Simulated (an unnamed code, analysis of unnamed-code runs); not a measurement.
# KPF6 (R-3): the host for defect calculations, part 2 of 3

Aim: the runs on the perfect crystal KPF6 (R-3) that a defect calculation needs first.

unnamed code; plane-wave PAW DFT, PBEsol; single point of the host's primitive cell on a dense mesh (the session's first sound run).

So far: Starting point; Primitive cell on a dense mesh; Self-consistent run.

**4. Defect free supercell relaxed from its symmetric sites**

This cell, the one that will hold the defects, is built from the relaxed host. Its coarser k-points can move the atoms a little, so it is relaxed from the symmetric sites, as the reference for the test of stability.

This step: plane-wave PAW DFT, PBEsol; relaxation of the defect-free supercell from its symmetric sites (unnamed code).

Input file pristine.symmetric/input.yaml:

```yaml
crystal:
  lattice:
    - [10.9588284095, 6.3270825322, 0.0]
    - [-10.9588284095, 6.3270825322, 0.0]
    - [0.0, 0.0, 14.1521741386]
  atoms:
    - { symbol: K, position: [0.0, 0.0, 0.25] }
    - { symbol: K, position: [0.0, 0.3333333333, 0.4166666666] }
    - { symbol: K, position: [0.0, 0.6666666667, 0.0833333334] }
    - { symbol: K, position: [0.3333333333, 0.0, 0.4166666666] }
    - { symbol: K, position: [0.3333333333, 0.3333333333, 0.0833333334] }
    - { symbol: K, position: [0.3333333333, 0.6666666667, 0.25] }
    - { symbol: K, position: [0.6666666667, 0.0, 0.0833333334] }
    - { symbol: K, position: [0.6666666667, 0.3333333333, 0.25] }
    - { symbol: K, position: [0.6666666667, 0.6666666667, 0.4166666666] }
    - { symbol: P, position: [0.0, 0.0, 0.0] }
    - { symbol: P, position: [0.0, 0.3333333333, 0.1666666666] }
    - { symbol: P, position: [0.0, 0.6666666667, 0.3333333334] }
    - { symbol: P, position: [0.3333333333, 0.0, 0.1666666666] }
    - { symbol: P, position: [0.3333333333, 0.3333333333, 0.3333333334] }
    - { symbol: P, position: [0.3333333333, 0.6666666667, 0.0] }
    - { symbol: P, position: [0.6666666667, 0.0, 0.3333333334] }
    - { symbol: P, position: [0.6666666667, 0.3333333333, 0.0] }
    - { symbol: P, position: [0.6666666667, 0.6666666667, 0.1666666666] }
    - { symbol: F, position: [0.0073850852, 0.2327303257, 0.233477605] }
    - { symbol: F, position: [0.0073850852, 0.5660636591, 0.4001442716] }
    - { symbol: F, position: [0.0073850852, 0.8993969924, 0.0668109383] }
    - { symbol: F, position: [0.3407184185, 0.2327303257, 0.4001442716] }
    - { symbol: F, position: [0.3407184185, 0.5660636591, 0.0668109383] }
    - { symbol: F, position: [0.3407184185, 0.8993969924, 0.233477605] }
    - { symbol: F, position: [0.6740517518, 0.2327303257, 0.0668109383] }
    - { symbol: F, position: [0.6740517518, 0.5660636591, 0.233477605] }
    - { symbol: F, position: [0.6740517518, 0.8993969924, 0.4001442716] }
    - { symbol: F, position: [0.1006030076, 0.1079880928, 0.0668109383] }
    - { symbol: F, position: [0.1006030076, 0.4413214261, 0.233477605] }
    - { symbol: F, position: [0.1006030076, 0.7746547594, 0.4001442716] }
[... 108 atom lines left out ...]
    - { symbol: F, position: [0.5586785739, 0.3259482482, 0.5668109383] }
    - { symbol: F, position: [0.5586785739, 0.6592815815, 0.733477605] }
    - { symbol: F, position: [0.5586785739, 0.9926149148, 0.9001442716] }
    - { symbol: F, position: [0.8920119072, 0.3259482482, 0.733477605] }
    - { symbol: F, position: [0.8920119072, 0.6592815815, 0.9001442716] }
    - { symbol: F, position: [0.8920119072, 0.9926149148, 0.5668109383] }
basis:
  ecutwfc: 420
  xc_grid: 2
hamiltonian:
  xc: pbesol
kpoints:
  mp_grid: { grid: [1, 1, 1] }
scf:
  occupations: { method: fermi_dirac, width: 0.01 }
  max_iter: 80
output:
  forces: true
relax:
  f_tol: 0.01
  max_steps: 60
  escape_saddle: false
checkpoint:
  write: "../pristine.symmetric.run"
  compress: false
  write_wavefunctions: false
  write_every: 100000
```

Command:

```
$ dft run input.yaml --threads 4 --pin off --max-ram 15073MiB --backend cpu --events-out ev --progress --plain --runs-dir out
```

Numbers of over 12 decimals in the logs are rounded to 6 here.

Log:

```text
[... repeated set-up lines and file paths are left out, and long positions are rounded to six places ...]
[...]
Crystal: 144 atoms, lattice volume = 1962.550 Å³
Basis set: ecut = 420 eV, 38339 PW (Γ), exchange–correlation on 180×180×192 points (8 copies of the dense FFT grid, shifted against one another)
Bands: 648, of which v1, the nominal top of the filled ones, is band 504 counted from 1 (503 counted from 0)
Symmetry: 108 space group operations
[...]
k-points: 1
[...]
SCF iter   1: F=—  HF=-127165.084669 eV  |F-HF|=—  |Δ(HF+E_count)|=         —  Δρ=1.24e-2  dr2=1.72e0  ethr=1.77e-3  ⟨swp⟩=7.0  Hψ=3049  notcnv=0  defer=101
[...]
SCF iter   6: F=-127164.530017 eV  HF=-127164.530017 eV  |F-HF|=2.69e-7  |Δ(HF+E_count)|=   1.59e-5  Δρ=6.75e-6  dr2=8.30e-7  ethr=2.48e-10  ⟨swp⟩=4.0  Hψ=2632  notcnv=0
SCF 1 converged in 6 iterations: F = -127164.530017 eV  dr2 = 8.30e-7
[...]
relax step   1: F+E_penalty+E_count = -127164.53001736 eV  Δ(F+E_penalty+E_count) = +0.000e0 eV  max|allowed force component| = 3.146e-3 eV/Å  Δτ_max = 0.0000 Å  (6 SCF iters, dr2 threshold 2.50e-6 eV, accepted)
[...]
iter 1 solved again at ethr=8.67e-11 eV; its pass at ethr=3.10e-3 eV (dr2=8.74e-7 eV) is discarded
[...]
SCF iter   3: F=-127164.530017 eV  HF=-127164.530017 eV  |F-HF|=9.90e-10  |Δ(HF+E_count)|=   1.87e-7  Δρ=1.41e-6  dr2=3.91e-8  ethr=9.92e-12  ⟨swp⟩=4.0  Hψ=1622  notcnv=0
SCF 2 converged in 3 iterations: F = -127164.530017 eV  dr2 = 3.91e-8
relax step   2: F+E_penalty+E_count = -127164.53001747 eV  Δ(F+E_penalty+E_count) = -1.144e-7 eV  max|allowed force component| = 3.163e-3 eV/Å  Δτ_max = 0.0000 Å  (3 SCF iters, accepted)
SCF converged after 3 iterations
Free energy (F): -127164.530017 eV
[...]
Internal energy: -127164.530017 eV  (E = F + TS)
E sigma→0 (E₀):  -127164.530017 eV
Fermi energy:    4.117532 eV
[...]
--- Forces (eV/Å), atoms counted from 1 ---
  atom   1  K     -0.00000000    -0.00000000     0.00000000
  atom   2  K     -0.00000000    -0.00000000    -0.00000000
  atom   3  K      0.00000000     0.00000000    -0.00000000
  atom   4  K      0.00000000    -0.00000000    -0.00000000
  atom   5  K      0.00000000    -0.00000000    -0.00000000
  atom   6  K      0.00000000    -0.00000000    -0.00000000
  atom   7  K      0.00000000     0.00000000     0.00000000
  atom   8  K     -0.00000000     0.00000000    -0.00000000
  atom   9  K      0.00000000    -0.00000000    -0.00000000
  atom  10  P      0.00000000    -0.00000000     0.00000000
  atom  11  P     -0.00000000    -0.00000000     0.00000000
  atom  12  P     -0.00000000    -0.00000000    -0.00000000
  atom  13  P      0.00000000    -0.00000000    -0.00000000
  atom  14  P      0.00000000    -0.00000000    -0.00000000
  atom  15  P     -0.00000000    -0.00000000     0.00000000
  atom  16  P      0.00000000     0.00000000     0.00000000
  atom  17  P      0.00000000     0.00000000     0.00000000
  atom  18  P      0.00000000     0.00000000     0.00000000
  atom  19  F     -0.00278114     0.00150868    -0.00253959
  atom  20  F     -0.00278114     0.00150868    -0.00253959
  atom  21  F     -0.00278114     0.00150868    -0.00253959
  atom  22  F     -0.00278114     0.00150868    -0.00253959
  atom  23  F     -0.00278114     0.00150868    -0.00253959
  atom  24  F     -0.00278114     0.00150868    -0.00253959
  atom  25  F     -0.00278114     0.00150868    -0.00253959
  atom  26  F     -0.00278114     0.00150868    -0.00253959
  atom  27  F     -0.00278114     0.00150868    -0.00253959
  atom  28  F      0.00008402    -0.00316288    -0.00253959
  atom  29  F      0.00008402    -0.00316288    -0.00253959
  atom  30  F      0.00008402    -0.00316288    -0.00253959
  atom  31  F      0.00008402    -0.00316288    -0.00253959
  atom  32  F      0.00008402    -0.00316288    -0.00253959
  atom  33  F      0.00008402    -0.00316288    -0.00253959
  atom  34  F      0.00008402    -0.00316288    -0.00253959
  atom  35  F      0.00008402    -0.00316288    -0.00253959
  atom  36  F      0.00008402    -0.00316288    -0.00253959
  atom  37  F     -0.00269712    -0.00165420     0.00253959
  atom  38  F     -0.00269712    -0.00165420     0.00253959
  atom  39  F     -0.00269712    -0.00165420     0.00253959
  atom  40  F     -0.00269712    -0.00165420     0.00253959
[...]
atom 133  F      0.00278114    -0.00150868     0.00253959
  atom 134  F      0.00278114    -0.00150868     0.00253959
  atom 135  F      0.00278114    -0.00150868     0.00253959
  atom 136  F      0.00269712     0.00165420    -0.00253959
  atom 137  F      0.00269712     0.00165420    -0.00253959
  atom 138  F      0.00269712     0.00165420    -0.00253959
  atom 139  F      0.00269712     0.00165420    -0.00253959
  atom 140  F      0.00269712     0.00165420    -0.00253959
  atom 141  F      0.00269712     0.00165420    -0.00253959
  atom 142  F      0.00269712     0.00165420    -0.00253959
  atom 143  F      0.00269712     0.00165420    -0.00253959
  atom 144  F      0.00269712     0.00165420    -0.00253959
  max |Σ_I F_I| component: 4.84e-17 eV/Å
--- Relaxed structure (2 steps of the walk, 2 accepted, 0 SCFs on fresh bases) ---
  F+E_penalty+E_count = -127164.53001747 eV   max|allowed force component| = 3.163e-3 eV/Å
  atoms:
    - { symbol: K, position: [0.0, 0.0, 0.250000] }
    - { symbol: K, position: [0.0, 0.333333, 0.416667] }
    - { symbol: K, position: [0.0, 0.666667, 0.083333] }
    - { symbol: K, position: [0.333333, 0.0, 0.416667] }
    - { symbol: K, position: [0.333333, 0.333333, 0.083333] }
    - { symbol: K, position: [0.333333, 0.666667, 0.250000] }
    - { symbol: K, position: [0.666667, 0.0, 0.083333] }
    - { symbol: K, position: [0.666667, 0.333333, 0.250000] }
    - { symbol: K, position: [0.666667, 0.666667, 0.416667] }
    - { symbol: P, position: [0.0, 0.0, 1.104003920407117e-17] }
    - { symbol: P, position: [0.0, 0.333333, 0.166667] }
    - { symbol: P, position: [0.0, 0.666667, 0.333333] }
    - { symbol: P, position: [0.333333, 0.0, 0.166667] }
    - { symbol: P, position: [0.333333, 0.333333, 0.333333] }
    - { symbol: P, position: [0.333333, 0.666667, 1.104003920407117e-17] }
    - { symbol: P, position: [0.666667, 0.0, 0.333333] }
    - { symbol: P, position: [0.666667, 0.333333, 1.104003920407117e-17] }
    - { symbol: P, position: [0.666667, 0.666667, 0.166667] }
    - { symbol: F, position: [0.007385, 0.232730, 0.233478] }
    - { symbol: F, position: [0.007385, 0.566064, 0.400144] }
    - { symbol: F, position: [0.007385, 0.8993969924, 0.066811] }
    - { symbol: F, position: [0.3407184185, 0.232730, 0.400144] }
    - { symbol: F, position: [0.340718, 0.566064, 0.066811] }
    - { symbol: F, position: [0.340718, 0.8993969924, 0.233478] }
    - { symbol: F, position: [0.674052, 0.232730, 0.066811] }
    - { symbol: F, position: [0.674052, 0.566064, 0.233478] }
    - { symbol: F, position: [0.674052, 0.899397, 0.400144] }
    - { symbol: F, position: [0.1006030076, 0.107988, 0.066811] }
    - { symbol: F, position: [0.100603, 0.4413214261, 0.233478] }
    - { symbol: F, position: [0.100603, 0.774655, 0.400144] }
    - { symbol: F, position: [0.433936, 0.107988, 0.233478] }
    - { symbol: F, position: [0.433936, 0.4413214261, 0.400144] }
    - { symbol: F, position: [0.433936, 0.774655, 0.066811] }
    - { symbol: F, position: [0.767270, 0.107988, 0.400144] }
    - { symbol: F, position: [0.767270, 0.4413214261, 0.066811] }
    - { symbol: F, position: [0.767270, 0.774655, 0.233478] }
    - { symbol: F, position: [0.107988, 0.007385, 0.433189] }
    - { symbol: F, position: [0.107988, 0.340718, 0.099856] }
    - { symbol: F, position: [0.107988, 0.674052, 0.266522] }
    - { symbol: F, position: [0.4413214261, 0.007385, 0.099856] }
    - { symbol: F, position: [0.441321, 0.3407184185, 0.266522] }
    - { symbol: F, position: [0.4413214261, 0.674052, 0.433189] }
    - { symbol: F, position: [0.774655, 0.007385, 0.266522] }
    - { symbol: F, position: [0.774655, 0.340718, 0.433189] }
    - { symbol: F, position: [0.774655, 0.674052, 0.099856] }
    - { symbol: F, position: [0.232730, 0.225345, 0.266522] }
    - { symbol: F, position: [0.232730, 0.5586785739, 0.433189] }
    - { symbol: F, position: [0.232730, 0.892012, 0.099856] }
    - { symbol: F, position: [0.566064, 0.225345, 0.433189] }
    - { symbol: F, position: [0.566064, 0.5586785739, 0.099856] }
    - { symbol: F, position: [0.566064, 0.892012, 0.266522] }
    - { symbol: F, position: [0.8993969924, 0.225345, 0.099856] }
    - { symbol: F, position: [0.8993969924, 0.558679, 0.266522] }
    - { symbol: F, position: [0.899397, 0.892012, 0.433189] }
    - { symbol: F, position: [0.325948, 0.100603, 0.099856] }
    - { symbol: F, position: [0.325948, 0.433936, 0.266522] }
    - { symbol: F, position: [0.325948, 0.767270, 0.433189] }
    - { symbol: F, position: [0.659282, 0.100603, 0.266522] }
[...]
- { symbol: K, position: [0.0, 0.0, 0.75] }
    - { symbol: K, position: [0.0, 0.333333, 0.916667] }
    - { symbol: K, position: [0.0, 0.666667, 0.583333] }
    - { symbol: K, position: [0.333333, 0.0, 0.916667] }
    - { symbol: K, position: [0.333333, 0.333333, 0.583333] }
    - { symbol: K, position: [0.333333, 0.666667, 0.75] }
    - { symbol: K, position: [0.666667, 0.0, 0.583333] }
    - { symbol: K, position: [0.666667, 0.333333, 0.75] }
    - { symbol: K, position: [0.666667, 0.666667, 0.916667] }
    - { symbol: P, position: [0.0, 0.0, 0.500000] }
    - { symbol: P, position: [0.0, 0.333333, 0.666667] }
    - { symbol: P, position: [0.0, 0.666667, 0.833333] }
    - { symbol: P, position: [0.333333, 0.0, 0.666667] }
    - { symbol: P, position: [0.333333, 0.333333, 0.833333] }
    - { symbol: P, position: [0.333333, 0.666667, 0.500000] }
    - { symbol: P, position: [0.666667, 0.0, 0.833333] }
    - { symbol: P, position: [0.666667, 0.333333, 0.500000] }
    - { symbol: P, position: [0.666667, 0.666667, 0.666667] }
[...]
- { symbol: F, position: [0.992615, 0.100603, 0.933189] }
    - { symbol: F, position: [0.992615, 0.433936, 0.599856] }
    - { symbol: F, position: [0.992615, 0.767270, 0.766522] }
    - { symbol: F, position: [0.225345, 0.325948, 0.900144] }
    - { symbol: F, position: [0.225345, 0.659282, 0.566811] }
    - { symbol: F, position: [0.225345, 0.992615, 0.733478] }
    - { symbol: F, position: [0.5586785739, 0.325948, 0.566811] }
    - { symbol: F, position: [0.558679, 0.6592815815, 0.733478] }
    - { symbol: F, position: [0.558679, 0.992615, 0.900144] }
    - { symbol: F, position: [0.892012, 0.325948, 0.733478] }
    - { symbol: F, position: [0.892012, 0.659282, 0.900144] }
    - { symbol: F, position: [0.892012, 0.992615, 0.566811] }
```

The job ended after 57 s (4 threads of Arm Neoverse V1, shared host; peak memory 3.1 GiB).

No atom moved by 0.005 Å in the relaxation.

(Continued in part 3 of 3.)

[Logs are printed without paths, hosts, clocks, repeated set-up lines and the standing remarks that a program may print on its own settings, such as how far it seeks lower states.]

[Hosts, paths, dates, database ids (printed as entryN), source tags and the programs' standing remarks are cut or masked in the printed files.]

[Runs of the host that timed out are not shown.]

[For some hosts the program warned that the k-mesh of the response run may be too coarse for force constants and the static dielectric constant; such warnings are not always shown.]
